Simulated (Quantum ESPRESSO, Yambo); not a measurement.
# A GW run on CaF2 (Fluorite) in Yambo, with inputs changed, part 2 of 2

Aim: change inputs of a GW run on CaF2 (Fluorite) and see what moves.

Yambo 5.3.0; PBE and many-body steps on it, plane waves. Known limits of the many-body steps: not at the basis limit.

So far. Step 2 (Base): The gap on the mesh goes from 7.33 eV to 10.27 eV, a correction of +2.94 eV. Step 5 (Pole fitted at another frequency): Against G0W0 in Yambo (6×6×6 mesh, 111 bands, screening to 176.9 eV, Godby-Needs plasmon pole), the gap moves by −0.070 eV.

**6. Field direction**

Level of this step: G0W0 on PBE, plane waves, norm-conserving pseudopotentials (Yambo).

gw6.in reads:

```
HF_and_locXC
gw0
dyson
ppa
em1d
rim_cut
RandQpts= 1000000
RandGvec= 1 RL
EXXRLvcs= 72 Ry
VXCRLvcs= 288 Ry
Chimod= "HARTREE"
% BndsRnXp
 1 | 111 |
%
NGsBlkXp= 13 Ry
% LongDrXp
 1 | 0 | 0 |
%
% GbndRnge
 1 | 111 |
%
DysSolver= "n"
ExtendOut
PPAPntXp= 27.21138 eV
% QPkrange
 13 | 13 | 11 | 14 |
 1 | 1 | 11 | 14 |
%
```

Launch:

```
OMP_NUM_THREADS=1 mpirun -n 4 yambo -F gw6.in -J gw6 -C gw6 > gw6.log
```

The log of the run:

```text
 Yambo, version 5.3.0

 [02] CORE Variables Setup
 =========================

  [... cell, symmetries and grids as in the set-up ...]

  [02.05] Energies & Occupations
  ==============================

  [X] === General ===
  [X] Electronic Temperature                        :  0.000000  0.000000 [eV K]
  [X] Bosonic    Temperature                        :  0.000000  0.000000 [eV K]
  [X] Finite Temperature mode                       : no
  [X] El. density                                   :  0.58914E+24 [cm-3]
[...]
QP @ state[ 1 ] b range                          :  11  14
   QP @ state[ 2 ] K range                          :  13  13
   QP @ state[ 2 ] b range                          :  11  14
   GF energies kind                                 : Perdew, Burke & Ernzerhof(X)+Perdew, Burke & Ernzerhof(C)
   GF WF`s kind                                     : Perdew, Burke & Ernzerhof(X)+Perdew, Burke & Ernzerhof(C)
   Xs energies kind                                 : Perdew, Burke & Ernzerhof(X)+Perdew, Burke & Ernzerhof(C)
   Xs WF`s kind                                     : Perdew, Burke & Ernzerhof(X)+Perdew, Burke & Ernzerhof(C)

 [11] Game Over & Game summary
```

This step gave:

- G0W0 gap on the points computed: 10.27 eV
- starting gap on the mesh: 7.332 eV
- k of the valence top: 0, -0.5, -0.5
- k of the conduction bottom: 0, 0, 0
- least direct G0W0 gap on the computed points: 10.59 eV

Against G0W0 in Yambo (6×6×6 mesh, 111 bands, screening to 176.9 eV, Godby-Needs plasmon pole), the gap moves by +0.000 eV.

**7. Fewer bands in the self-energy**

gw7.in, as its differences from gw6.in of step 6:

```diff
@@ -16,6 +16,6 @@
 % LongDrXp
- 1 | 0 | 0 |
+ 1 | 1 | 1 |
 %
 % GbndRnge
- 1 | 111 |
+ 1 | 32 |
 %
```

Launch:

```
OMP_NUM_THREADS=1 mpirun -n 4 yambo -F gw7.in -J gw7,gw1_W -C gw7 > gw7.log
```

The log of the run:

```text
 Yambo, version 5.3.0

 [02] CORE Variables Setup
 =========================

  [... cell, symmetries and grids as in the set-up ...]

  [02.05] Energies & Occupations
  ==============================

  [X] === General ===
  [X] Electronic Temperature                        :  0.000000  0.000000 [eV K]
  [X] Bosonic    Temperature                        :  0.000000  0.000000 [eV K]
  [X] Finite Temperature mode                       : no
  [X] El. density                                   :  0.58914E+24 [cm-3]
  [X] Fermi Level                                   :  3.395697 [eV]

  [X] === Gaps and Widths ===
  [X] Conduction Band Min                           :  7.332239 [eV]
  [X] Valence Band Max                              :  0.000000 [eV]
  [X] Filled Bands                                  :  12
  [X] Empty Bands                                   :   13  111
  [X] Direct Gap                                    :  7.584991 [eV]
  [X] Direct Gap localized at k                     :  1
  [X] Indirect Gap                                  :  7.332239 [eV]
  [X] Indirect Gap between kpts                     :  13   1
  [X] Last valence band width                       :  0.829785 [eV]
  [X] 1st conduction band width                     :  2.070350 [eV]

 [03] Transferred momenta grid and indexing
 ==========================================

 IBZ Q-points                                      :  16
 BZ  Q-points                                      :  216

 K/Q-points units:
 rlu = crystal or reduced units; cc = cartesian coordinates; iku = interal k-units

 Q [ 1]         [rlu]:  0.000000  0.000000  0.000000
 Q [ 2]         [rlu]:  0.65164E-17  0.65164E-17  0.16667
 Q [ 3]         [rlu]:  0.13033E-16  0.13033E-16  0.33333
[...]
Q [ 8]         [rlu]: -0.91463E-17  0.16667     -0.33333
 Q [ 9]         [rlu]: -0.13033E-16  0.16667     -0.16667
 Q [10]         [rlu]:  0.22864E-17  0.33333      0.33333
     [... 4 further rows ...]
 Q [15]         [rlu]:  0.166667  0.333333 -0.333333
 Q [16]         [rlu]:  0.166667 -0.500000 -0.333333

 [04] Coloumb potential Random Integration (RIM)
 ===============================================

 Summary of Coulomb integrals for non-metallic bands |Q|[au] RIM/Bare

 Q [1] 0.100000E-4 0.997530 * Q [2] 0.175727 1.067779
 Q [5] 0.202912 1.066842 * Q [9] 0.286961 1.030576
 Q [6] 0.336492 1.022482 * Q [3] 0.351454 1.020007
[...]
Q [12] 0.573922 1.010572 * Q [15] 0.600222 1.010060
 Q [13] 0.608736 1.009835 * Q [16] 0.641665 1.009137

 [05] Dipoles
 ============

  [05.01] Setup: observables and procedures
  =========================================

 [06] Dynamic Dielectric Matrix (PPA)
 ====================================

   Sc/G bands                                       :    1   32
   Sc/G damping                                     :  0.100000 ev
   Sc bands terminator                              : no
   Sx RL components                                 :  2837

   QP @ state[ 1 ] K range                          :  1  1
   QP @ state[ 1 ] b range                          :  11  14
   QP @ state[ 2 ] K range                          :  13  13
   QP @ state[ 2 ] b range                          :  11  14
   GF energies kind                                 : Perdew, Burke & Ernzerhof(X)+Perdew, Burke & Ernzerhof(C)
   GF WF`s kind                                     : Perdew, Burke & Ernzerhof(X)+Perdew, Burke & Ernzerhof(C)
   Xs energies kind                                 : Perdew, Burke & Ernzerhof(X)+Perdew, Burke & Ernzerhof(C)
   Xs WF`s kind                                     : Perdew, Burke & Ernzerhof(X)+Perdew, Burke & Ernzerhof(C)

 [11] Game Over & Game summary
```

This step gave:

| Quantity | Value |
| --- | --- |
| G0W0 gap on the points computed | 9.963 eV |
| starting gap on the mesh | 7.332 eV |
| k of the valence top | 0, -0.5, -0.5 |
| k of the conduction bottom | 0, 0, 0 |
| least direct G0W0 gap on the computed points | 10.31 eV |
| Z at the valence top | 0.8188 |
| Z at the conduction bottom | 0.8931 |

**8. Two empty bands**

gw8.in, as its differences from gw7.in of step 7:

```diff
@@ -12,3 +12,3 @@
 % BndsRnXp
- 1 | 111 |
+ 1 | 14 |
 %
@@ -19,3 +19,3 @@
 % GbndRnge
- 1 | 32 |
+ 1 | 14 |
 %
```

Launch:

```
OMP_NUM_THREADS=1 mpirun -n 4 yambo -F gw8.in -J gw8 -C gw8 > gw8.log
```

The log of the run:

```text
 Yambo, version 5.3.0

 [02] CORE Variables Setup
 =========================

  [... cell, symmetries and grids as in the set-up ...]

  [02.05] Energies & Occupations
  ==============================

  [X] === General ===
  [X] Electronic Temperature                        :  0.000000  0.000000 [eV K]
  [X] Bosonic    Temperature                        :  0.000000  0.000000 [eV K]
  [X] Finite Temperature mode                       : no
  [X] El. density                                   :  0.58914E+24 [cm-3]
  [X] Fermi Level                                   :  3.395697 [eV]

  [X] === Gaps and Widths ===
  [X] Conduction Band Min                           :  7.332239 [eV]
  [X] Valence Band Max                              :  0.000000 [eV]
  [X] Filled Bands                                  :  12
  [X] Empty Bands                                   :   13  111
  [X] Direct Gap                                    :  7.584991 [eV]
  [X] Direct Gap localized at k                     :  1
  [X] Indirect Gap                                  :  7.332239 [eV]
  [X] Indirect Gap between kpts                     :  13   1
  [X] Last valence band width                       :  0.829785 [eV]
  [X] 1st conduction band width                     :  2.070350 [eV]

 [03] Transferred momenta grid and indexing
 ==========================================

 IBZ Q-points                                      :  16
 BZ  Q-points                                      :  216

 K/Q-points units:
 rlu = crystal or reduced units; cc = cartesian coordinates; iku = interal k-units

 Q [ 1]         [rlu]:  0.000000  0.000000  0.000000
 Q [ 2]         [rlu]:  0.65164E-17  0.65164E-17  0.16667
 Q [ 3]         [rlu]:  0.13033E-16  0.13033E-16  0.33333
[...]
NLCC RL compoments                               :  22659
  PP Number of Atomic Species                      :  2
  NLCC RL compoments                               :  22659

 [xc] E_xc :  -14.53478 [Ha]
      E_xc :  -29.06955 [Ry]

  Local XC kind (lXC) : Perdew, Burke & Ernzerhof(X)+Perdew, Burke & Ernzerhof(C)
  Non-Local XC kind (nlXC) : Hartree-Fock

  Corrections @ K [1] :  [eV]
 <11|nlXC|11> = -30.34112  0.48764E-17 <11|lXC|11> = -22.74374 -0.18882E-15
 <12|nlXC|12> = -30.34116  0.55273E-17 <12|lXC|12> = -22.74373 -0.16964E-16
 <13|nlXC|13> = -5.137138 -0.24541E-18 <13|lXC|13> = -9.285668  0.94408E-16
[...]
Corrections @ K [13] :  [eV]
[...]
<13|nlXC|13> = -7.394417 -0.78839E-18 <13|lXC|13> = -13.31176  0.17702E-16
 <14|nlXC|14> = -8.419534  0.87322E-18 <14|lXC|14> = -15.90138 -0.18882E-15

 [08] Dyson equation: Newton solver
 ==================================

  [08.01] G0W0 (W PPA)
  ====================

  [  GW  ] Bands range     :   1  14
  [GW/PPA] G damping       :  0.100000 [eV]

  QP @ state[ 1 ] K range:  1  1
  QP @ state[ 1 ] b range:  11  14
  QP @ state[ 2 ] K range:  13  13
  QP @ state[ 2 ] b range:  11  14

   Sc/G bands                                       :   1  14
   Sc/G damping                                     :  0.100000 ev
   Sc bands terminator                              : no
   Sx RL components                                 :  2837

   QP @ state[ 1 ] K range                          :  1  1
   QP @ state[ 1 ] b range                          :  11  14
   QP @ state[ 2 ] K range                          :  13  13
   QP @ state[ 2 ] b range                          :  11  14
   GF energies kind                                 : Perdew, Burke & Ernzerhof(X)+Perdew, Burke & Ernzerhof(C)
   GF WF`s kind                                     : Perdew, Burke & Ernzerhof(X)+Perdew, Burke & Ernzerhof(C)
   Xs energies kind                                 : Perdew, Burke & Ernzerhof(X)+Perdew, Burke & Ernzerhof(C)
   Xs WF`s kind                                     : Perdew, Burke & Ernzerhof(X)+Perdew, Burke & Ernzerhof(C)

 [11] Game Over & Game summary
```

The run ended normally, though the input holds a fault or crude settings.

The fault put into this input: two empty bands. It printed a gap of 15.22 eV, an artefact of the input.

**9. The runs together**

```
                             run   mesh  bands  screening cutoff (eV)  DFT gap (eV)  gap on the mesh (eV)  direct (eV)
                            base  6×6×6    111                  176.9         7.332                10.273       10.595
                 exchange cutoff  6×6×6    111                  176.9         7.332                 7.651        8.092
           no random integration  6×6×6    111                  176.9         7.332                10.168       10.490
pole fitted at another frequency  6×6×6    111                  176.9         7.332                10.203       10.515
                 field direction  6×6×6    111                  176.9         7.332                10.273       10.595
  fewer bands in the self-energy  6×6×6     32                  176.9         7.332                 9.963       10.308
```

**10. Summary of results**

```json
{
 "base": "10.273 eV",
 "exchange cutoff": "7.651 eV",
 "no random integration": "10.168 eV",
 "pole fitted at another frequency": "10.203 eV",
 "field direction": "10.273 eV",
 "fewer bands in the self-energy": "9.963 eV",
 "known limits": "not at the basis limit"
}
```

What this shows: Exchange cutoff: −2.622 eV against base (keys changed: EXXRLvcs). No random integration: −0.105 eV against base (keys changed: RandQpts). Pole fitted at another frequency: −0.070 eV against base (keys changed: PPAPntXp). Field direction: no change against base (keys changed: LongDrXp). Fewer bands in the self-energy: −0.310 eV against base (keys changed: GbndRnge). Bands and cutoff are finite, so the gap is not at the basis limit. The miss can reach some tenths of an eV and take either sign; the mesh is an error of its own. In the G0W0 runs levels were corrected at 2 k points alone, so a gap called «on the mesh» is the least over those, and an edge elsewhere would be missed.

[Paths, hosts, dates, memory and timing lines, banners, echoed tables and standing remarks are left out of the program output.]

[Logs are printed without paths, hosts, clocks, repeated set-up lines and the standing remarks that a program may print on its own settings, such as how far it seeks lower states.]

[Runs of the session that timed out or met a known fault of the program may be left out.]

[Hosts, paths, dates, database ids (printed as entryN), source tags and the programs' standing remarks are cut or masked in the printed files.]

[This study's Quantum ESPRESSO runs used version 7.5.]
